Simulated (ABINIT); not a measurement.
# Quasiparticle gap of PbS (Galena) in ABINIT, part 2 of 3

Aim: the G0W0 gap of PbS (Galena) on PBE, step by step.

ABINIT 10.8.3; PBE and many-body steps on it, plane waves. Known limits of the many-body steps: not at the basis limit; model gap, bands may invert with spin-orbit coupling; mesh may overstate the screening; no spin-orbit coupling; coarse k mesh.

So far. Step 2 (Ground state): The gap is direct, at (0.500, 0.000, 0.000).

The database entry behind the starting cell differs from later determinations by our own check (about 0.1 % short), so it need not match the best structure at ambient conditions.

### Step 3. Bands along the symmetry lines

Level of this step: DFT, PBE, plane waves, norm-conserving pseudopotentials (ABINIT).

The cheap functional maps the bands first; the places of the edges decide which points the dearer methods must see.

The input, run.abi:

```
acell 3*1.0 Angstrom
rprim 
  0.000000000000 2.965750000000 2.965750000000
  2.965750000000 -0.000000000000 2.965750000000
  2.965750000000 2.965750000000 0.000000000000
ntypat 2
znucl 82 16
natom 2
typat 1 2
xred 
  0.000000000000 0.000000000000 0.000000000000
  0.500000000000 0.500000000000 0.500000000000
pp_dirpath "pseudos"
pseudos "Pb.upf, S.upf"
ecut 32
iscf -2
irdden 1
kptopt 0
nkpt 50
kpt 
  0.00000000 0.00000000 0.00000000
  0.06250000 0.00000000 0.06250000
  0.12500000 0.00000000 0.12500000
  0.18750000 0.00000000 0.18750000
  0.25000000 0.00000000 0.25000000
  0.31250000 0.00000000 0.31250000
  0.37500000 0.00000000 0.37500000
  0.43750000 0.00000000 0.43750000
  0.50000000 0.00000000 0.50000000
  0.51562500 0.03125000 0.51562500
  0.53125000 0.06250000 0.53125000
  0.54687500 0.09375000 0.54687500
  0.56250000 0.12500000 0.56250000
  0.57812500 0.15625000 0.57812500
  0.59375000 0.18750000 0.59375000
  0.60937500 0.21875000 0.60937500
  0.62500000 0.25000000 0.62500000
  0.37500000 0.37500000 0.75000000
  0.32812500 0.32812500 0.65625000
  0.28125000 0.28125000 0.56250000
  0.23437500 0.23437500 0.46875000
  0.18750000 0.18750000 0.37500000
  0.14062500 0.14062500 0.28125000
  0.09375000 0.09375000 0.18750000
  0.04687500 0.04687500 0.09375000
  0.00000000 0.00000000 0.00000000
  0.06250000 0.06250000 0.06250000
  0.12500000 0.12500000 0.12500000
  0.18750000 0.18750000 0.18750000
  0.25000000 0.25000000 0.25000000
  0.31250000 0.31250000 0.31250000
  0.37500000 0.37500000 0.37500000
  0.43750000 0.43750000 0.43750000
  0.50000000 0.50000000 0.50000000
  0.50000000 0.46875000 0.53125000
  0.50000000 0.43750000 0.56250000
  0.50000000 0.40625000 0.59375000
  0.50000000 0.37500000 0.62500000
  0.50000000 0.34375000 0.65625000
  0.50000000 0.31250000 0.68750000
  0.50000000 0.28125000 0.71875000
  0.50000000 0.25000000 0.75000000
  0.50000000 0.21875000 0.71875000
  0.50000000 0.18750000 0.68750000
  0.50000000 0.15625000 0.65625000
  0.50000000 0.12500000 0.62500000
  0.50000000 0.09375000 0.59375000
  0.50000000 0.06250000 0.56250000
  0.50000000 0.03125000 0.53125000
  0.50000000 0.00000000 0.50000000
istwfk *1
nband 21
nbdbuf 2
tolwfr 1e-08
nstep 40
prtwf 0
prtvol 0
indata_prefix "in"
outdata_prefix "out"
tmpdata_prefix "tmp"
```

Run with:

```
> OMP_NUM_THREADS=1 mpirun -n 4 abinit run.abi > log
```

Numbers of over 12 decimals in the logs are rounded to 6 here.

Output:

```text
.Version 10.8.3 of ABINIT. v10.8.2 released Aug 2026.

 Symmetries : space group Fm -3 m (#225); Bravais cF (face-center cubic)
[... echo of the input left out ...]
== DATASET  1 ==================================================================
-   mpi_nproc: 4, omp_nthreads: 1 (-1 if OMP is not activated)

--- !DatasetInfo
iteration_state: {dtset: 1, }
dimensions: {natom: 2, nkpt: 50, mband: 21, nsppol: 1, nspinor: 1, nspden: 1, mpw: 3071, }
cutoff_energies: {ecut:  32.0, pawecutdg:  -1.0, }
electrons: {nelect:   2.80000000E+01, charge:   0.00000000E+00, occopt:   1.00000000E+00, tsmear:   1.00000000E-02, }

 Real(R)+Recip(G) space primitive vectors, cartesian coordinates (Bohr,Bohr^-1):
 R(1)=  0.0000000  5.6044553  5.6044553  G(1)= -0.0892147  0.0892147  0.0892147
 R(2)=  5.6044553  0.0000000  5.6044553  G(2)=  0.0892147 -0.0892147  0.0892147
 R(3)=  5.6044553  5.6044553  0.0000000  G(3)=  0.0892147  0.0892147 -0.0892147
 Unit cell volume ucvol=  3.5207097E+02 bohr^3
 Angles (23,13,12)=  6.00000000E+01  6.00000000E+01  6.00000000E+01 degrees

 getcut: wavevector=  0.0000  0.0000  0.0000  ngfft=  45  45  45
         ecut(hartree)=     32.000   => boxcut(ratio)=   2.18004

--- Pseudopotential description ------------------------------------------------
- Pb Generated using ONCVPSP code by D. R. Hamann
- 82.00000  22.00000  220131                  znucl, zion, pspdat
12 -101130 3 -1 1692                          pspcod,pspxc,lmax,lloc,mmax
     nproj     2     2     2     1
  pspatm : epsatm=   27.21822286
         --- l  ekb(1:nproj) -->
             0   15.655587    1.914583
             1    7.187683    1.168328
             2    3.424574    0.432546
             3    9.337611
 pspatm: atomic psp has been read  and splines computed

- S Generated using ONCVPSP code by D. R. Hamann
- 16.00000   6.00000  220131                  znucl, zion, pspdat
12 -101130 2 -1 1148                          pspcod,pspxc,lmax,lloc,mmax
     nproj     2     2     2     0
  pspatm : epsatm=    9.04179067
         --- l  ekb(1:nproj) -->
[...]
pspatm: atomic psp has been read  and splines computed

--------------------------------------------------------------------------------

================================================================================
 prteigrs : about to open file out_EIG
 Non-SCF case, kpt    1 (  0.00000  0.00000  0.00000), residuals and eigenvalues=
  6.04E-09  2.03E-09  5.90E-09  8.93E-09  2.60E-09  3.31E-09  8.37E-09  3.12E-09
  5.16E-09  5.40E-09  1.96E-09  2.05E-09  2.42E-09  4.23E-09  7.79E-09  3.12E-09
  6.24E-09  5.78E-09  2.81E-09  5.30E-08  4.39E-05
 -4.8733E+00 -2.7309E+00 -2.7309E+00 -2.7309E+00 -3.5750E-01 -3.5750E-01
 -3.5750E-01 -3.5691E-01 -3.5691E-01 -2.3845E-01  3.9507E-02  1.8133E-01
  1.8133E-01  1.8133E-01  4.5279E-01  4.5279E-01  4.5279E-01  5.0769E-01
[...]
Non-SCF case, kpt    3 (  0.12500  0.00000  0.12500), residuals and eigenvalues=
[...]
6.15E-09  7.06E-09  5.70E-09  2.82E-06  1.65E-04
[...]
Non-SCF case, kpt   49 (  0.50000  0.03125  0.53125), residuals and eigenvalues=
[...]
Non-SCF case, kpt   50 (  0.50000  0.00000  0.50000), residuals and eigenvalues=
[...]
-3.5596E-01 -3.5527E-01 -3.5527E-01 -1.7711E-01 -3.1151E-03  7.0275E-02
  1.3474E-01  1.3474E-01  4.0303E-01  4.6601E-01  4.7002E-01  4.7002E-01
[...]
--- !ResultsGS
iteration_state: {dtset: 1, }
comment   : Summary of ground state results
lattice_vectors:
- [  0.0000000,   5.6044553,   5.6044553, ]
- [  5.6044553,  -0.0000000,   5.6044553, ]
- [  5.6044553,   5.6044553,   0.0000000, ]
lattice_lengths: [   7.92590,    7.92590,    7.92590, ]
lattice_angles: [ 60.000,  60.000,  60.000, ] # degrees, (23, 13, 12)
lattice_volume:   3.5207097E+02
convergence: {deltae:  0.000E+00, res2:  0.000E+00, residm:  9.984E-09, diffor:  0.000E+00, }
etotal    :  -2.20828640E+02
entropy   :   0.00000000E+00
fermie    :   2.61321931E-01
cartesian_stress_tensor: null
pressure_GPa: null
xred      :
- [  0.0000E+00,   0.0000E+00,   0.0000E+00, Pb]
- [  5.0000E-01,   5.0000E-01,   5.0000E-01,  S]
cartesian_forces: null
force_length_stats: {min: null, max: null, mean: null, }

 Integrated electronic density in atomic spheres:
 ------------------------------------------------
 Atom  Sphere_radius  Integrated_density
[...]
================================================================================

 ----iterations are completed or convergence reached----

 Mean square residual over all n,k,spin=   49.333E-10; max=  99.836E-10
 reduced coordinates (array xred) for    2 atoms
       0.000000000000      0.000000000000      0.000000000000
       0.500000000000      0.500000000000      0.500000000000

 cartesian coordinates (angstrom) at end:
    1      0.000000     0.000000     0.000000
    2      2.965750     2.965750     2.965750
 length scales=  1.889726125908  1.889726125908  1.889726125908 bohr
              =  1.000000000000  1.000000000000  1.000000000000 angstroms
 prteigrs : about to open file out_EIG
 Eigenvalues (hartree) for nkpt=  50  k points:
 kpt#   1, nband= 21, wtk=  1.00000, kpt=  0.0000  0.0000  0.0000 (reduced coord)
[...]
kpt#   2, nband= 21, wtk=  1.00000, kpt=  0.0625  0.0000  0.0625 (reduced coord)
[...]
kpt#   3, nband= 21, wtk=  1.00000, kpt=  0.1250  0.0000  0.1250 (reduced coord)
[...]
kpt#  49, nband= 21, wtk=  1.00000, kpt=  0.5000  0.0313  0.5313 (reduced coord)
[...]
0.46530    0.47167    0.66981    0.69970    0.70582
 kpt#  50, nband= 21, wtk=  1.00000, kpt=  0.5000  0.0000  0.5000 (reduced coord)
  -4.87325   -2.73092   -2.73092   -2.73092   -0.36257   -0.35843   -0.35596   -0.35527
  -0.35527   -0.17711   -0.00312    0.07028    0.13474    0.13474    0.40303    0.46601
   0.47002    0.47002    0.66709    0.70583    0.70587

== END DATASET(S) ==============================================================
================================================================================

 -outvars: echo values of variables after computation  --------
            nband          21
             nkpt          50
          spgroup         225
 [... the other variables as echoed above ...]

 Calculation completed.
```

Elapsed: 23 s, on 4 MPI ranks of Arm Neoverse V1, shared host; peak memory 0.3 GiB; 91 s of CPU time.

Numbers from this step:

```
gap                        : 0.3622 eV
k of the valence top       : 0.5, 0.5, 0.5
k of the conduction bottom : 0.5, 0.5, 0.5
least direct gap           : 0.3622 eV
```

The gap is 0.362 eV, as in the run before at this level.

The electronic bands at the labelled points (eV, zero at the top of the highest filled band):

```
    point  band 11  band 12  band 13  band 14  band 15  band 16  band 17  band 18
        Γ    -6.04    -2.18    -2.18    -2.18     5.21     5.21     5.21     6.70
  halfway    -7.22    -2.84    -2.84    -1.73     2.43     4.73     4.91     4.91
        X    -7.20    -5.20    -3.44    -3.44     3.86     5.57     5.68     5.68
  halfway    -7.46    -5.09    -3.31    -3.16     3.89     5.18     5.42     5.57
        U    -7.98    -4.78    -2.94    -2.49     3.32     4.12     5.05     6.22
jump to K    -7.98    -4.78    -2.94    -2.49     3.32     4.12     5.05     6.22
  halfway    -7.71    -3.11    -1.71    -0.59     1.47     2.51     4.14     7.57
        Γ    -6.04    -2.18    -2.18    -2.18     5.21     5.21     5.21     6.70
  halfway    -7.46    -2.02    -2.02    -1.17     2.35     3.21     3.21     6.86
        L    -8.84    -1.79    -1.79     0.00     0.36     1.96     1.96     8.66
  halfway    -8.48    -3.44    -3.02    -0.99     1.55     3.40     4.02     7.99
        W    -7.94    -4.43    -4.43    -1.03     2.19     4.66     4.66     8.15
  halfway    -7.61    -4.99    -3.77    -2.41     3.99     4.09     5.29     6.37
        X    -7.20    -5.20    -3.44    -3.44     3.86     5.57     5.68     5.68
```

The electronic bands as a text plot (rows in eV, shown from -8.0 to 6.4 only):

```
    6.1 |  ++            ++                                   ++
    5.5 |+   +    +++++++             ++                     ++++
    4.9 | ++++++++      ++++       +++  +                ++++ ++
    4.3 | +     +++      ++ +++++++  +   ++           +++  ++++
    3.7 |       ++ +++++++         ++      +         +++       ++
    3.1 |  ++             ++     ++        ++       ++      +
    2.5 |     ++           ++++++++         ++++  +++     ++
    1.9 |    +              ++               ++ ++++   +++
    1.3 |                     +++              +     ++
    0.7 |                                       + +++
    0.1 |                                       *+
   -0.5 |                     ***              *  ***
   -1.1 |  ***              **   **         ***      *******
   -1.7 | *   **           *  ********   *** *******        *
   -2.3 |*****            ****     **********       **       *
   -2.9 |     ****     ****     ***                  **       **
   -3.5 |         *******     **                      **     ****
   -4.1 |         *         **                         *** **
   -4.7 |          **    ***                              ****
   -5.3 |            ****                                     ***
   -5.9 |**                           ***
   -6.5 |  **                      ***   **
   -7.1 |    ***** ****          **        *                   **
   -7.7 |         *    ****     *           ***          ******
         Γ           X  U|K            Γ         L        W     X
```

### Step 4. Empty states on the mesh, 4×4×4 mesh, 158 bands

The sums over transitions need many empty states on a uniform mesh; this step solves for them.

The input, run.abi:

```
acell 3*1.0 Angstrom
rprim 
  0.000000000000 2.965750000000 2.965750000000
  2.965750000000 -0.000000000000 2.965750000000
  2.965750000000 2.965750000000 0.000000000000
ntypat 2
znucl 82 16
natom 2
typat 1 2
xred 
  0.000000000000 0.000000000000 0.000000000000
  0.500000000000 0.500000000000 0.500000000000
pp_dirpath "pseudos"
pseudos "Pb.upf, S.upf"
ecut 32
ngkpt 4 4 4
nshiftk 1
shiftk 0 0 0
kptopt 1
chksymbreak 0
irdden 1
istwfk *1
nband 158
prtvol 0
optdriver 6
gwr_task "HDIAGO"
paral_kgb 0
occopt 1
indata_prefix "in"
outdata_prefix "out"
tmpdata_prefix "tmp"
```

Output:

```text
[banner, memory and clock lines left out]
.Version 10.8.3 of ABINIT. v10.8.2 released Aug 2026.

 Symmetries : space group Fm -3 m (#225); Bravais cF (face-center cubic)
[... echo of the input left out ...]
== DATASET  1 ==================================================================
-   mpi_nproc: 4, omp_nthreads: 1 (-1 if OMP is not activated)

--- !DatasetInfo
iteration_state: {dtset: 1, }
dimensions: {natom: 2, nkpt: 8, mband: 158, nsppol: 1, nspinor: 1, nspden: 1, mpw: 3071, }
cutoff_energies: {ecut:  32.0, pawecutdg:  -1.0, }
electrons: {nelect:   2.80000000E+01, charge:   0.00000000E+00, occopt:   1.00000000E+00, tsmear:   1.00000000E-02, }

.Using double precision arithmetic; gwpc =  8

- Reading GS density from: in_DEN

--- Pseudopotential description ------------------------------------------------
- Pb Generated using ONCVPSP code by D. R. Hamann
- 82.00000  22.00000  220131                  znucl, zion, pspdat
12 -101130 3 -1 1692                          pspcod,pspxc,lmax,lloc,mmax
     nproj     2     2     2     1
  pspatm : epsatm=   27.21822286
         --- l  ekb(1:nproj) -->
             0   15.655587    1.914583
             1    7.187683    1.168328
             2    3.424574    0.432546
             3    9.337611
 pspatm: atomic psp has been read  and splines computed

- S Generated using ONCVPSP code by D. R. Hamann
- 16.00000   6.00000  220131                  znucl, zion, pspdat
12 -101130 2 -1 1148                          pspcod,pspxc,lmax,lloc,mmax
     nproj     2     2     2     0
  pspatm : epsatm=    9.04179067
         --- l  ekb(1:nproj) -->
             0    6.774234    0.542270
             1    3.022426    0.737017
             2   -5.033160   -1.531047
 pspatm: atomic psp has been read  and splines computed

   1.01528038E+03                                ecore*ucvol(ha*bohr**3)

 Total charge density [el/Bohr^3]
)     Maximum=    2.2509E+00  at reduced coord.    0.0667    0.9111    0.9778
)     Minimum=    2.8486E-03  at reduced coord.    0.2444    0.2444    0.2444
   Integrated=    2.8000E+01

 === KS gaps after direct diagonalization ===
 Direct band gap semiconductor
 Fundamental gap:     0.362 (eV)
   VBM:     7.111 (eV) at k: [ 5.0000E-01,  0.0000E+00,  0.0000E+00]
   CBM:     7.473 (eV) at k: [ 5.0000E-01,  0.0000E+00,  0.0000E+00]
 Direct gap:         0.362 (eV) at k: [ 5.0000E-01,  0.0000E+00,  0.0000E+00]

== END DATASET(S) ==============================================================

 -outvars: echo values of variables after computation  --------
           etotal      0.0000000000E+00
            nband         158
             nkpt           8
          spgroup         225
 [... the other variables as echoed above ...]

 Calculation completed.
```

It took 51 s on 4 MPI ranks; peak memory 2.2 GiB.

Numbers from this step:

* gap: 0.3621 eV
* k of the valence top: 0.5, 0, 0
* k of the conduction bottom: 0.5, 0, 0
* least direct gap: 0.3621 eV
* k points computed: 8
* lowest point of the top converged band, above the valence top: 97.3208 eV

On this mesh the gap is 0.362 eV.

### Step 5. Screening, 4×4×4 mesh, 150 bands, screening to 163.3 eV

The RPA dielectric matrix is built and inverted for each q.

This step: RPA screening on PBE, plane waves, norm-conserving pseudopotentials.

run.abi, as its differences from that of step 4:

```diff
@@ -20,10 +20,11 @@
 chksymbreak 0
-irdden 1
 istwfk *1
-nband 158
-prtvol 0
-optdriver 6
-gwr_task "HDIAGO"
-paral_kgb 0
 occopt 1
+irdwfk 1
+optdriver 3
+nband 150
+ecuteps 6
+inclvkb 2
+awtr 1
+symchi 1
 indata_prefix "in"
```

Output:

```text
.Version 10.8.3 of ABINIT. v10.8.2 released Aug 2026.

 Symmetries : space group Fm -3 m (#225); Bravais cF (face-center cubic)
[... echo of the input left out ...]
== DATASET  1 ==================================================================
-   mpi_nproc: 4, omp_nthreads: 1 (-1 if OMP is not activated)

--- !DatasetInfo
iteration_state: {dtset: 1, }
dimensions: {natom: 2, nkpt: 8, mband: 150, nsppol: 1, nspinor: 1, nspden: 1, mpw: 3071, }
cutoff_energies: {ecut:  32.0, pawecutdg:  -1.0, }
electrons: {nelect:   2.80000000E+01, charge:   0.00000000E+00, occopt:   1.00000000E+00, tsmear:   1.00000000E-02, }

 SCREENING: Calculation of the susceptibility and dielectric matrices

 Based on a program developped by R.W. Godby, V. Olevano, G. Onida, and L. Reining.
 Incorporated in ABINIT by V. Olevano, G.-M. Rignanese, and M. Torrent.
.Using double precision arithmetic ; gwpc =  8

[... cell and pseudopotentials left out ...]
--------------------------------------------------------------------------------

 ==== K-mesh for the wavefunctions ====
 Number of points in the irreducible wedge :     8
[... list of points left out ...]
 Together with 48 symmetry operations and time-reversal symmetry
 yields    64 points in the full Brillouin Zone.

 ==== Q-mesh for the screening function ====
 Number of points in the irreducible wedge :     8
[... list of points left out ...]
 Together with 48 symmetry operations and time-reversal symmetry
 yields    64 points in the full Brillouin Zone.

 setmesh: FFT mesh size selected  =    30x   30x   30
          total number of points  =        27000

 vcoul_init : cutoff-mode = AUXILIARY_FUNCTION
 q-points for optical limit:   1
     1)      0.000010    0.000020    0.000030

- screening: taking advantage of time-reversal symmetry
- Maximum band index for partially occupied states nbvw = 14
- Remaining bands to be divided among processors   nbcw = 136
- Number of bands treated by each node ~34

 Number of electrons calculated from density =   28.0000; Expected =   28.0000
 average of density, n =  0.079529
 r_s =    1.4425
 omega_plasma =   27.2032 [eV]

 calculating chi0 at frequencies [eV] :
  1    0.000000E+00    0.000000E+00
  2    0.000000E+00    2.720317E+01

--------------------------------------------------------------------------------
  q-point number  1        q = ( 0.000000, 0.000000, 0.000000) [r.l.u.]
--------------------------------------------------------------------------------
[... chi0 elements left out ...]
 For q-point:  0.000010 0.000020 0.000030
  dielectric constant =  71.2240
  dielectric constant without local fields =  77.8863

  Average fulfillment of the sum rule on Im[epsilon] for q-point    1 :     80.48  [%]
[... wings left out ...]
  q-point number  2        q = ( 0.250000, 0.000000, 0.000000) [r.l.u.]
--------------------------------------------------------------------------------
[... chi0 elements left out ...]
  Average fulfillment of the sum rule on Im[epsilon] for q-point    2 :     90.61  [%]

 [... 6 further q-points ...]
```

Wall time 55 s (4 MPI ranks); peak memory 1.1 GiB.

Numbers from this step:

```
ε∞ with local fields, on this mesh, along the program's q direction : 71.22
the same without local fields                                       : 77.89
plasma frequency                                                    : 27.20 eV
plane waves in the screening matrix                                 : 259
```

Local fields lower ε∞ by 9 %. On a Γ-centred mesh this coarse the value itself is usually too large, while a short band sum pulls it down.

[end of part 2 of 3]

[Paths, hosts, dates, memory and timing lines, banners, echoed tables and standing remarks are left out of the program output.]

[Logs are printed without paths, hosts, clocks, repeated set-up lines and the standing remarks that a program may print on its own settings, such as how far it seeks lower states.]

[Runs of the session that timed out or met a known fault of the program may be left out.]

[Hosts, paths, dates, database ids (printed as entryN), source tags and the programs' standing remarks are cut or masked in the printed files.]

[G0W0 gaps are taken among the corrected bands and points alone; a level outside them can change the order at an edge.]

[Where the unnamed code stands beside ABINIT at settings called matched, ABINIT's density can come from a denser mesh and the files from another edition; pairs whose starting gaps differed by over 0.03 eV were left out, so agreement reads better than it is.]
